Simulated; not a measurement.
**In2S3: complex band structure**

Aim: the decay constants that govern tunnelling through In2S3.

Method: PBE DFT, plane waves, PAW files, in the first sound run; inputs show where later runs differ.

## Step 1: Set-up

It takes space group Imm2 (No. 44, orthorhombic). The conventional cell has a = 3.969 Å, b = 12.086 Å, c = 5.585 Å, α = 90.00°, β = 90.00°, γ = 90.00°. In has 4 S at 2.39 to 2.52 Å nearest. S has 3 In at 2.51 to 2.52 Å nearest. S has 2 In at 2.39 Å nearest. Farther neighbours and most contacts between anions are not listed.

## Step 2: Band edges

The energy window and the wavevectors of the next steps follow from the band edges, so these are searched first, off the mesh as well.

File input.yaml:

```yaml
crystal:
  lattice:
    - [-1.984383, 6.04316297, 2.79250246]
    - [1.984383, -6.04316297, 2.79250246]
    - [1.984383, 6.04316297, -2.79250246]
  atoms:
    - { symbol: In, position: [0.8347406, 0.99162093, 0.84311967] }
    - { symbol: In, position: [0.14850126, 0.99162093, 0.15688033] }
    - { symbol: S, position: [0.10597994, 0.768543485, 0.337436455] }
    - { symbol: S, position: [0.43110703, 0.768543485, 0.662563545] }
    - { symbol: S, position: [0.72967216, 0.72967216, 0.0] }
kpoints:
  mp_grid: { grid: [7, 7, 7] }
  band_path: { path: [VBM, CBM], npoints: 30 }
scf:
  occupations: { method: fixed }
hamiltonian:
  xc: pbe
output:
  eigenvalues: true
```

The run is started by

```console
> dft run input.yaml --threads 2 --pin off --max-ram 4096MiB --backend cpu --events-out ev --progress --plain --runs-dir out
```

Numbers of over 12 decimals in the logs are rounded to 6 here.

The program printed:

```text
basis.fft_grid_basis auto: the FFT boxes are laid along the combinations [[1, 1, 0], [0, 1, 1], [0, 0, 1]] of the cell's own vectors, 5.585, 3.969 and 6.947 Å long. The dense box has 40×27×48 points. Along the cell's own vectors, as sized, it would have 48×48×48, 2.13 times as many. Of the 4 symmetry operations that the crystal satisfies within crystal.symmetry.tolerance (time reversal apart; of a slab, those that ke [...]
Engine: dft, aarch64-unknown-linux-gnu
Pseudopotentials: kind: paw
Pseudopotential: In, paw, valence charge 13, recommended cutoff 420 eV (normal), In.paw
Pseudopotential: S, paw, valence charge 6, recommended cutoff 420 eV (normal), S.paw
Functional definition: PBE
  parameter kappa = 0.804
  parameter beta = 0.066725
  exchange = pbe_x(kappa = kappa, mu = beta*pi^2/3)
  correlation = pbe_c(beta = beta)
Crystal: 5 atoms, lattice volume = 133.950 Å³
Basis set: ecut = 420 eV, 2627 PW (Γ), FFT grids on a1+a2, a2+a3, a3
Bands: 27, of which v1, the nominal top of the filled ones, is band 22 counted from 1 (21 counted from 0)
Symmetry: 4 space group operations
Space group: Imm2 (ITA 44), of the structure as read, at distance tolerance 5.1e-5 Å
k-points: 64 of 343 (time reversal used)
Non-local potential: In, projectors of the file, l = 0: 2, l = 1: 2, l = 2: 2, l = 3: 2
Non-local potential: S, projectors of the file, l = 0: 2, l = 1: 2, l = 2: 2
PAW form: soft (Blöchl's): semilocal exchange-correlation on the pseudo side does not see the compensation charge
PAW one-centre angular grid: In, 590 points (default); XC on 64 Gauss nodes
PAW one-centre angular grid: S, 110 points (default); XC on 64 Gauss nodes
Initial density: superposition of atomic densities (neutral atoms: chi_scale 0, normalization atom), corrected by the library's trained network
Initial wavefunctions: pseudopotential atomic-orbital guess
Functional: x = pbe(κ = 0.804, μ = 0.219515), c = pbe(β = 0.066725)
SCF iter   1: F=—  HF=-13904.514761 eV  |F-HF|=—  |Δ(HF+E_count)|=         —  Δρ=8.07e-4  dr2=1.50e-3  ethr=1.77e-3  ⟨swp⟩=5.0  Hψ=6571  notcnv=0  defer=178
preconditioner: auto → Resta (q_TF=auto, 2.266 Å⁻¹)  ε∞=3.6  [insulator: Δε(μ)=0.870 eV  Ē_g=13.091 eV  n_scr=34 (ndim 8)  ℏωp=21.3 eV  f_vac=0.026  ε∞_Penn≈3.6]
SCF iter   2: F=—  HF=-13904.515610 eV  |F-HF|=—  |Δ(HF+E_count)|=   8.49e-4  Δρ=3.72e-4  dr2=1.74e-4  ethr=3.40e-6  ⟨swp⟩=2.0  Hψ=3776  notcnv=0  defer=192
SCF iter   3: F=—  HF=-13904.515778 eV  |F-HF|=—  |Δ(HF+E_count)|=   1.68e-4  Δρ=1.43e-4  dr2=2.41e-5  ethr=3.95e-7  ⟨swp⟩=2.1  Hψ=2295  notcnv=0  defer=192
SCF iter   4: F=—  HF=-13904.515828 eV  |F-HF|=—  |Δ(HF+E_count)|=   5.00e-5  Δρ=4.15e-5  dr2=2.98e-6  ethr=5.49e-8  ⟨swp⟩=2.0  Hψ=2258  notcnv=0  defer=172
SCF iter   5: F=—  HF=-13904.515833 eV  |F-HF|=—  |Δ(HF+E_count)|=   5.34e-6  Δρ=8.72e-6  dr2=1.43e-7  ethr=6.78e-9  ⟨swp⟩=2.0  Hψ=2377  notcnv=0  defer=182
SCF iter   6: F=-13904.515834 eV  HF=-13904.515834 eV  |F-HF|=1.93e-8  |Δ(HF+E_count)|=   2.49e-7  Δρ=2.93e-6  dr2=1.40e-8  ethr=2.27e-10  ⟨swp⟩=8.8  Hψ=6698  notcnv=0
SCF 1 converged in 6 iterations: F = -13904.515834 eV  dr2 = 1.40e-8
  greatest PAW one-centre occupation: 0.983 electrons in one spin orbital (limit 2), on the In atom at site 1 (counted from 0), in its partial waves of l = 2
NSCF: frozen V_eff on 46 k-points
NSCF: frozen V_eff on 46 k-points
[...]
SCF converged after 6 iterations
Free energy (F): -13904.515834 eV
Harris-Foulkes:  -13904.515834 eV  (|F-HF|=1.93e-8)
Internal energy: -13904.515834 eV  (E = F + TS)
E sigma→0 (E₀):  -13904.515834 eV
Fermi energy:    5.250680 eV
--- Per-component energies (eV) ---
  E_band       = -178.959379
  E_kinetic    = 805.228014
  E_local      = -3386.570569  (includes V_loc(G=0)·N_el)
  E_nonlocal   = 822.770850
  E_hartree    = 1332.662217
  E_xc         = -719.529906
  E_vxc        = -457.849866  (∫ρ·V_xc dr)
  E_paw        = -10114.946942  (= ΣΔE_a)
  E_vpaw       = -627.865356  (= ΣTr[D̂ρ^β])
  E_aug_tail   = 0.000058  (compensation charges beyond the density's cutoff)
  E_ewald      = -2644.129555
  E_smearing   = -0.000000  (= −TS)
  E_closure    = -0.000000  (closes the sum)
  Σ components = -13904.515834   (vs F -13904.515834, Δ=0.00e0)
--- Band table (eV; the first three rows and the last of 64) ---
  k-point 0: bands = [... 18 lower, 3.4232, 4.3786, 4.4678, 5.1863, 6.1088, 8.1904, 9.5621, 9.8011, ... 1 higher]
  k-point 1: bands = [... 18 lower, 2.9972, 4.2447, 4.2612, 4.7472, 6.8445, 8.7665, 9.5665, 9.8446, ... 1 higher]
  k-point 2: bands = [... 18 lower, 2.8525, 3.7292, 3.8705, 4.2687, 7.7166, 8.7673, 8.9167, 9.4612, ... 1 higher]
  k-point 63: bands = [... 18 lower, 3.1441, 3.4882, 3.5343, 4.9591, 7.6849, 7.8729, 8.4295, 9.4898, ... 1 higher]
```

Elapsed: 54 s, on 2 threads of Arm Neoverse N1, shared host; peak memory 0.43 GiB.

This step gave:

- free energy: -13904.5158 eV
- Fermi energy: 5.251 eV
- gap on the k-mesh: 0.8582 eV
- gap on path: 0.8546 eV, by band count; negative where bands overlap
- direct gap on path: 0.9226 eV
- edge places on path: 0, 2.011 1/A along the path

Electronic bands along the path, in eV, zero at the Fermi level (highest filled level under fixed occupations); v1 is the highest filled band, c1 the lowest empty one:

| point | v4 | v3 | v2 | v1 | c1 | c2 | c3 | c4 |
| --- | --- | --- | --- | --- | --- | --- | --- | --- |
| VBM | -1.77 | -1.76 | -1.62 | 0.00 | 2.09 | 2.47 | 2.52 | 4.65 |
| halfway | -2.23 | -1.96 | -1.41 | -0.85 | 2.42 | 3.10 | 4.57 | 5.01 |
| CBM | -1.83 | -0.87 | -0.78 | -0.06 | 0.86 | 2.94 | 4.31 | 4.55 |

The searched edges give 0.855 eV, against 0.858 eV on the mesh.

## Step 3: Complex bands

This step: PBE DFT, plane waves, PAW files; complex bands by layer matching along the plane's normal.

The same crystal is laid in a cell whose first two vectors span the (010) plane (indices of the standard conventional cell, whose axes can be ordered otherwise than in the bulk input). At fixed energy and wavevector in the plane the solver finds all kz, real and complex. A few wavevectors are listed, (0, 0) and (0.5, 0) in units of the plane's reciprocal vectors; the slowest state needn't be among them.

File input.yaml:

```yaml
crystal:
  lattice:
    - [5.58500492, 0.0, 0.0]
    - [0.0, 3.968766, 0.0]
    - [2.79250246, 1.984383, 6.04316297]
  atoms:
    - { symbol: In, position: [0.1652594, 0.15688033, 0.68623934] }
    - { symbol: In, position: [0.85149874, 0.84311967, 0.31376066] }
    - { symbol: S, position: [0.89402006, 0.662563545, 0.67487291] }
    - { symbol: S, position: [0.56889297, 0.337436455, 0.32512709] }
    - { symbol: S, position: [0.27032784, 0.0, 0.0] }
kpoints:
  mp_grid: { grid: [6, 6, 6] }
scf:
  occupations: { method: fixed }
hamiltonian:
  xc: pbe
output:
  eigenvalues: true
  transmission:
    leads: [[0, 0]]
    kpoints: [[0.0, 0.0], [0.5, 0.0]]
    e_range: [-1.0, 1.85]
    de: 0.06
```

The program printed:

```text
[...]
Crystal: 5 atoms, lattice volume = 133.950 Å³
Basis set: ecut = 420 eV, 2627 PW (Γ)
Bands: 27, of which v1, the nominal top of the filled ones, is band 22 counted from 1 (21 counted from 0)
Symmetry: 4 space group operations
[...]
k-points: 46 of 216 (time reversal used)
[...]
SCF iter   1: F=—  HF=-13904.514049 eV  |F-HF|=—  |Δ(HF+E_count)|=         —  Δρ=8.03e-4  dr2=1.47e-3  ethr=1.77e-3  ⟨swp⟩=5.0  Hψ=4727  notcnv=0  defer=127
[...]
SCF iter   6: F=-13904.515018 eV  HF=-13904.515018 eV  |F-HF|=1.93e-8  |Δ(HF+E_count)|=   2.46e-7  Δρ=3.41e-6  dr2=2.01e-8  ethr=2.27e-10  ⟨swp⟩=9.1  Hψ=4781  notcnv=0
SCF 1 converged in 6 iterations: F = -13904.515018 eV  dr2 = 2.01e-8
[...]
transmission: 8 of 16 steps passed
transmission: 16 of 16 steps passed
SCF converged after 6 iterations
Free energy (F): -13904.515018 eV
[...]
Internal energy: -13904.515018 eV  (E = F + TS)
E sigma→0 (E₀):  -13904.515018 eV
Fermi energy:    5.254479 eV
[...]
--- Band table (eV; the first three rows and the last of 46) ---
  k-point 0: bands = [... 18 lower, 3.4235, 4.3788, 4.4680, 5.1865, 6.1089, 8.1905, 9.5622, 9.8013, ... 1 higher]
  k-point 1: bands = [... 18 lower, 3.4838, 3.9625, 4.3370, 5.2029, 6.4729, 8.0956, 9.0433, 10.1842, ... 1 higher]
  k-point 2: bands = [... 18 lower, 3.3393, 3.5843, 3.9736, 5.2369, 7.0267, 7.8882, 8.2055, 10.0281, ... 1 higher]
  k-point 45: bands = [... 18 lower, 2.8415, 3.4588, 3.8249, 4.4073, 7.5802, 8.4083, 9.8315, 10.1940, ... 1 higher]
--- Transmission ---
  basis      : 195 plane waves across, 8 finite elements along
  points     : 2, as listed
  energies   : 48 from -1.000000 to 1.820000 eV about the Fermi level, 0.060000 eV apart; the leads are filled to 0.427232 eV, and channels, transmission and decay are at 0.440000 eV
  crystal 0  : S3In2, at the sites [0, 0], period 6.0432 Å: whole cells are its period
    offset         : up to 0.0000 Å between an atom of the period and one for which it stands
    channels       : 0.000000e0 a spin
    conductance    : none, the energies end too early or step too widely for 300 K: set another output.transmission.e_range or a lower de, or, where they end at an eighth of basis.ecutwfc, a higher one
    slowest decay  : 0.1353 /Å at (0.0000, 0.0000)
```

The job ended after 48 s (2 threads; peak memory 0.61 GiB; 91 s of CPU time).

This step gave:

```yaml
free_energy: -13904.5150 eV
fermi_energy: 5.254 eV
gap_on_the_k_mesh: 0.8545 eV
level_to_which_the_leads_are_filled: 0.4272 eV from the Fermi level
decay_constant_at_the_filling_level_zone_centre: 0.1353 Å⁻¹
decay_constant_at_the_filling_level_slowest_listed_point: 0.1353 Å⁻¹
```

K parallel (0, 0); values up to 1.5 1/Å, a degenerate pair printed once or twice; energies at which all values exceed this have no row. The Im kz of the slowest decaying states by energy, zero at the highest filled level on the SCF mesh:

| energy (eV) | decay 1 (Å⁻¹) | decay 2 (Å⁻¹) | decay 3 (Å⁻¹) | decay 4 (Å⁻¹) |
| --- | --- | --- | --- | --- |
| -1.000 | 0.291 | 0.554 | 0.873 | 1.08 |
| -0.820 | 0.0545 | 0.296 | 0.624 | 0.797 |
| -0.580 | 0.116 | 0.214 | 0.301 | 0.676 |
| -0.400 | 0.138 | 0.291 | 0.303 | 0.567 |
| -0.220 | 0.150 | 0.303 | 0.351 | 0.420 |
| 0.020 | 0.155 | 0.167 | 0.301 | 0.420 |
| 0.200 | 0.152 | 0.298 | 0.409 | 0.468 |
| 0.380 | 0.141 | 0.294 | 0.490 | 0.516 |
| 0.620 | 0.110 | 0.286 | 0.551 | 0.590 |
| 0.800 | 0.0568 | 0.279 | 0.581 | 0.685 |
| 0.980 | 0.270 | 0.605 | 0.728 | 0.878 |
| 1.220 | 0.255 | 0.630 | 0.713 | 0.865 |
| 1.400 | 0.243 | 0.646 | 0.699 | 0.846 |
| 1.580 | 0.227 | 0.660 | 0.681 | 0.824 |
| 1.820 | 0.203 | 0.651 | 0.676 | 0.796 |

K parallel (0, 0). Table of Re kz of states that move upwards by energy, zero at the highest filled level on the SCF mesh:

| energy (eV) | channel 1 (Å⁻¹) | channel 2 (Å⁻¹) |
| --- | --- | --- |
| -1.00 | -0.222 | -0.0864 |
| -0.88 | -0.146 | -0.0153 |
| -0.82 | -0.0872 | - |
| -0.70 | - | - |
| -0.64 | - | - |
| -0.52 | - | - |
| -0.40 | - | - |
| -0.34 | - | - |
| -0.22 | - | - |
| -0.10 | - | - |
| -0.04 | 0.235 | - |
| 0.02 | - | - |
| 0.08 | - | - |
| 0.14 | - | - |
| 0.26 | - | - |
| 0.38 | - | - |
| 0.44 | - | - |
| 0.56 | - | - |
| 0.68 | - | - |
| 0.74 | - | - |
| 0.86 | 0.0191 | - |
| 0.92 | 0.0657 | - |
| 1.04 | 0.116 | - |
| 1.16 | 0.155 | - |
| 1.22 | 0.174 | - |
| 1.34 | 0.210 | - |
| 1.46 | 0.246 | - |
| 1.52 | 0.264 | - |
| 1.64 | 0.302 | - |
| 1.70 | 0.322 | - |
| 1.82 | 0.364 | - |

K parallel (0.5, 0); values up to 1.5 1/Å, a degenerate pair printed once or twice; energies at which all values exceed this have no row. The Im kz of the slowest decaying states by energy, zero at the highest filled level on the SCF mesh:

| energy (eV) | decay 1 (Å⁻¹) | decay 2 (Å⁻¹) | decay 3 (Å⁻¹) | decay 4 (Å⁻¹) |
| --- | --- | --- | --- | --- |
| -1.00 | 0.330 | 0.353 | 0.634 | 1.34 |
| -0.88 | 0.335 | 0.382 | 0.629 | 1.33 |
| -0.70 | 0.342 | 0.412 | 0.612 | 1.31 |
| -0.58 | 0.346 | 0.426 | 0.594 | 1.30 |
| -0.46 | 0.349 | 0.436 | 0.565 | 1.29 |
| -0.28 | 0.352 | 0.447 | 0.465 | 1.27 |
| -0.16 | 0.353 | 0.430 | 0.451 | 1.26 |
| -0.04 | 0.354 | 0.453 | 0.536 | 1.25 |
| 0.02 | 0.354 | 0.454 | 0.561 | 1.24 |
| 0.14 | 0.354 | 0.453 | 0.596 | 1.23 |
| 0.26 | 0.353 | 0.451 | 0.619 | 1.21 |
| 0.44 | 0.352 | 0.445 | 0.643 | 1.19 |
| 0.56 | 0.350 | 0.439 | 0.655 | 1.18 |
| 0.68 | 0.348 | 0.431 | 0.664 | 1.17 |
| 0.86 | 0.344 | 0.416 | 0.675 | 1.15 |
| 0.98 | 0.341 | 0.403 | 0.680 | 1.13 |
| 1.10 | 0.338 | 0.387 | 0.683 | 1.12 |
| 1.28 | 0.333 | 0.357 | 0.687 | 1.09 |
| 1.40 | 0.330 | 0.332 | 0.688 | 1.08 |
| 1.52 | 0.299 | 0.327 | 0.689 | 1.06 |
| 1.70 | 0.225 | 0.324 | 0.688 | 1.04 |
| 1.82 | 0.131 | 0.324 | 0.687 | 1.02 |

At the listed wavevectors the last open channel is at -0.04 eV and the next at +0.86 eV on the grid. At +0.44 eV, the grid energy nearest the filling level (the middle of the gap on the SCF mesh), the slowest state at the listed wavevectors decays with κ = 0.135 Å⁻¹, its amplitude falling by e over 7.4 Å. Through 1 nm of this crystal that state's transmission falls by exp(−2 × 0.135 Å⁻¹ × 10 Å) = 0.067.

## Step 4: Decay over the two-dimensional zone

The listed points could miss the slowest state, so one energy near mid-gap is solved on a mesh of 12×16.

input.yaml: that of step 3 with these lines changed.

```diff
@@ -19,6 +19,2 @@
   eigenvalues: true
-  transmission:
-    leads: [[0, 0]]
-    kpoints: [[0.0, 0.0], [0.5, 0.0]]
-    e_range: [-1.0, 1.85]
-    de: 0.06
+  transmission: { leads: [[0, 0]], kmesh: [12, 16], e_range: [0.43, 0.44], de: 0.05 }
```

The program printed:

```text
[...]
Crystal: 5 atoms, lattice volume = 133.950 Å³
Basis set: ecut = 420 eV, 2627 PW (Γ)
Bands: 27, of which v1, the nominal top of the filled ones, is band 22 counted from 1 (21 counted from 0)
Symmetry: 4 space group operations
[...]
k-points: 46 of 216 (time reversal used)
[...]
SCF iter   1: F=—  HF=-13904.514049 eV  |F-HF|=—  |Δ(HF+E_count)|=         —  Δρ=8.03e-4  dr2=1.47e-3  ethr=1.77e-3  ⟨swp⟩=5.0  Hψ=4727  notcnv=0  defer=127
[...]
SCF iter   6: F=-13904.515018 eV  HF=-13904.515018 eV  |F-HF|=1.93e-8  |Δ(HF+E_count)|=   2.46e-7  Δρ=3.41e-6  dr2=2.01e-8  ethr=2.27e-10  ⟨swp⟩=9.1  Hψ=4781  notcnv=0
SCF 1 converged in 6 iterations: F = -13904.515018 eV  dr2 = 2.01e-8
[...]
transmission: 64 of 504 steps passed
transmission: 128 of 504 steps passed
[...]
transmission: 504 of 504 steps passed
SCF converged after 6 iterations
Free energy (F): -13904.515018 eV
[...]
Internal energy: -13904.515018 eV  (E = F + TS)
E sigma→0 (E₀):  -13904.515018 eV
Fermi energy:    5.254479 eV
[...]
--- Band table (eV; the first three rows and the last of 46) ---
  k-point 0: bands = [... 18 lower, 3.4235, 4.3788, 4.4680, 5.1865, 6.1089, 8.1905, 9.5622, 9.8013, ... 1 higher]
  k-point 1: bands = [... 18 lower, 3.4838, 3.9625, 4.3370, 5.2029, 6.4729, 8.0956, 9.0433, 10.1842, ... 1 higher]
  k-point 2: bands = [... 18 lower, 3.3393, 3.5843, 3.9736, 5.2369, 7.0267, 7.8882, 8.2055, 10.0281, ... 1 higher]
  k-point 45: bands = [... 18 lower, 2.8415, 3.4588, 3.8249, 4.4073, 7.5802, 8.4083, 9.8315, 10.1940, ... 1 higher]
--- Transmission ---
  basis      : 195 plane waves across, 8 finite elements along
  points     : 63, standing for a mesh of 12 x 16
  energies   : 1 from 0.430000 to 0.430000 eV about the Fermi level; the leads are filled to 0.427232 eV, and channels, transmission and decay are at 0.430000 eV
  crystal 0  : S3In2, at the sites [0, 0], period 6.0432 Å: whole cells are its period
[...]
channels       : 0.000000e0 a spin
    conductance    : none, crystal 0 has no channel at the energies, or these end too early or step too widely for 300 K: set another output.transmission.e_range or a lower de, or, where they end at an eighth of basis.ecutwfc, a higher one
    slowest decay  : 0.1363 /Å at (0.0000, 0.0000)
```

Wall time 2.3 min (2 threads); peak memory 0.67 GiB.

This step gave:

```yaml
least_decay_constant_on_the_mesh: 0.1363 Å⁻¹
```

Slowest decay constant (1/Å; 0 where a channel is open) over k1 and k2. At 0.4300 eV from the Fermi level.

Ten even steps from '0' (0.136) to '9' (0.356):
```
656778887765
765677777656
876566766567
987656665678
998655555689
998854345889
998862126889
999861016899
998862126889
998854345889
998655555689
987656665678
876566766567
765677777656
656778887765
566788888766
```
Columns: k1 (b1) from -0.5 to 0.417; rows upwards: k2 (b2) from -0.5 to 0.438.

The least value on the mesh is 0.136 Å⁻¹ at +0.43 eV. At that energy the listed points give about 0.136 Å⁻¹ by interpolation, so the mesh holds no clearly slower state.

## Step 5: Band edges under strain, k-mesh 6×6×6, strain -0.04

This step: PBE DFT, plane waves, PAW files.

The edges again under strain -0.04, with the ions at fixed fractions.

input.yaml: that of step 4 with these lines changed.

```diff
@@ -2,5 +2,5 @@
   lattice:
-    - [5.58500492, 0.0, 0.0]
-    - [0.0, 3.968766, 0.0]
-    - [2.79250246, 1.984383, 6.04316297]
+    - [5.3616047232, 0.0, 0.0]
+    - [0.0, 3.81001536, 0.0]
+    - [2.6808023616, 1.90500768, 5.8014364512]
   atoms:
@@ -13,2 +13,3 @@
   mp_grid: { grid: [6, 6, 6] }
+  band_path: { path: [VBM, CBM], npoints: 30 }
 scf:
@@ -19,2 +20 @@
   eigenvalues: true
-  transmission: { leads: [[0, 0]], kmesh: [12, 16], e_range: [0.43, 0.44], de: 0.05 }
```

The program printed:

```text
[...]
Crystal: 5 atoms, lattice volume = 118.511 Å³
Basis set: ecut = 420 eV, 2297 PW (Γ)
Bands: 27, of which v1, the nominal top of the filled ones, is band 22 counted from 1 (21 counted from 0)
Symmetry: 4 space group operations
[...]
k-points: 46 of 216 (time reversal used)
[...]
SCF iter   1: F=—  HF=-13903.911349 eV  |F-HF|=—  |Δ(HF+E_count)|=         —  Δρ=9.15e-4  dr2=1.26e-3  ethr=1.77e-3  ⟨swp⟩=4.9  Hψ=4727  notcnv=0  defer=121
[...]
SCF iter   6: F=-13903.911932 eV  HF=-13903.911932 eV  |F-HF|=1.01e-8  |Δ(HF+E_count)|=   1.46e-7  Δρ=3.62e-6  dr2=2.22e-8  ethr=2.27e-10  ⟨swp⟩=8.6  Hψ=4845  notcnv=0
SCF 1 converged in 6 iterations: F = -13903.911932 eV  dr2 = 2.22e-8
[...]
NSCF: frozen V_eff on 46 k-points
[...]
SCF converged after 6 iterations
Free energy (F): -13903.911932 eV
[...]
Internal energy: -13903.911932 eV  (E = F + TS)
E sigma→0 (E₀):  -13903.911932 eV
Fermi energy:    6.704256 eV
[...]
--- Band table (eV; the first three rows and the last of 46) ---
  k-point 0: bands = [... 18 lower, 4.7414, 5.8638, 5.9696, 6.6287, 7.9816, 9.8448, 11.0349, 11.7163, ... 1 higher]
  k-point 1: bands = [... 18 lower, 4.8248, 5.3708, 5.8035, 6.6466, 8.3799, 9.7016, 10.7955, 11.7777, ... 1 higher]
  k-point 2: bands = [... 18 lower, 4.5804, 4.9621, 5.3487, 6.6844, 8.9777, 9.3811, 9.9670, 11.7689, ... 1 higher]
  k-point 45: bands = [... 18 lower, 4.0131, 4.7284, 5.1586, 5.7103, 9.4724, 10.3723, 11.4356, 11.7398, ... 1 higher]
```

Wall time 41 s (2 threads); peak memory 0.38 GiB.

This step gave:

* free energy: -13903.9119 eV
* Fermi energy: 6.704 eV
* gap on the k-mesh: 1.277 eV
* gap on path: 1.277 eV, by band count; negative where bands overlap
* direct gap on path: 1.353 eV
* edge places on path: 0, 0.5415 1/A along the path

Electronic bands along the path, in eV, zero at the Fermi level (highest filled level under fixed occupations); v1 is the highest filled band, c1 the lowest empty one:

| point | v4 | v3 | v2 | v1 | c1 | c2 | c3 | c4 |
| --- | --- | --- | --- | --- | --- | --- | --- | --- |
| VBM | -1.96 | -1.94 | -1.68 | 0.00 | 2.37 | 2.65 | 2.86 | 4.94 |
| halfway | -1.81 | -1.75 | -1.10 | -0.04 | 1.99 | 2.86 | 3.67 | 5.21 |
| CBM | -1.96 | -0.84 | -0.73 | -0.08 | 1.28 | 3.14 | 4.33 | 5.01 |

The searched edges give 1.28 eV, as on the mesh.

[end of part 1 of 3]

[Logs are printed without paths, hosts, clocks, repeated set-up lines and the standing remarks that a program may print on its own settings, such as how far it seeks lower states.]

[Hosts, paths, dates, database ids (printed as entryN), source tags and the programs' standing remarks are cut or masked in the printed files.]
